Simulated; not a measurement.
## InAs (F-43m): energy less the reference against strain, fitted and tested on a withheld row

The database entry behind the starting cell differs from later determinations by our own check (about 0.4 % short), so it need not match the best structure at ambient conditions.

System: InAs (F-43m), 1 As and 1 In in the cell. From the study “InAs (F-43m): modes against uniaxial strain along [001]”.

Method: DFT LDA, scalar-relativistic, plane waves, PAW; PAW set soft_1. Settings shared by all rows: cutoff 420 eV, 12×12×12 k-mesh, Gaussian occupations. The PAW files were made for PBE; the program adapts parts of them to the functional of the run, but their partial waves stay those of PBE, an approximation that was not tested in this session. Only the zone centre was solved, so an instability at another wavevector cannot show here. The k mesh is shifted off Γ, so the gap on the mesh misses a band edge that lies there. The shift also lowers the symmetry that the program can use, which splits degenerate modes slightly; labels are left out.

Stress is positive in compression; energies are extrapolated to zero smearing, and E0 is that at rest; the edges not held and the atoms are relaxed in each cell; all runs use 12×12×12 k points and Gaussian smearing of 0.015 eV.

The table, with one value held back:

| strain (%) | energy less the reference (meV/atom) |
| --- | --- |
| -4 | 6.491 |
| -3 | ? |
| -2 | 1.664 |
| -1 | 0.422 |
| 0 | 0.000 |
| 1 | 0.429 |
| 2 | 1.734 |
| 3 | 3.938 |
| 4 | 7.061 |

**Question.** Choose a law, fit it, and give the withheld energy less the reference (strain = -3 %).

**Law.** Counted from rest, the energy starts with the square of the strain, and a cubic term holds the first anharmonic part. In symbols, E = c2 x² + c3 x³, x in %, with energy less the reference in meV/atom.

**Fit.** Least squares on 7 rows gives c2 = 0.42365 and c3 = 0.0044663.

| strain (%) | computed | fit | computed − fit |
| --- | --- | --- | --- |
| -4 | 6.491 | 6.4926 | -0.0016 |
| -2 | 1.664 | 1.6589 | 0.0051 |
| -1 | 0.422 | 0.4192 | 0.0028 |
| 1 | 0.429 | 0.4281 | 0.0009 |
| 2 | 1.734 | 1.7303 | 0.0037 |
| 3 | 3.938 | 3.9334 | 0.0046 |
| 4 | 7.061 | 7.0642 | -0.0032 |

The cubic term is positive, so stretching costs more than compression of the same size.

**Prediction.** At strain = -3 % the law predicts 3.6923 meV/atom. The computed value is 3.699 meV/atom, 0.0067 above the prediction. The row lies between fitted rows, so this is an interpolation. The miss is 2 times the rms residual of the fit, 0.0034.

Measured cost of this study's runs, whether or not they are used above (LDA, InAs, 2 atoms, k-mesh 12×12×12, cutoff 420 eV), all on 4 threads of Arm Neoverse V1, shared host:

| run | runs | wall time |
| --- | --- | --- |
| cell relaxation | 10 | 7.9 to 52 s each |
| DFPT phonons | 9 | 40 s to 1.8 min each |

[Hosts, paths, dates, database ids (printed as entryN), source tags and the programs' standing remarks are cut or masked in the printed files.]
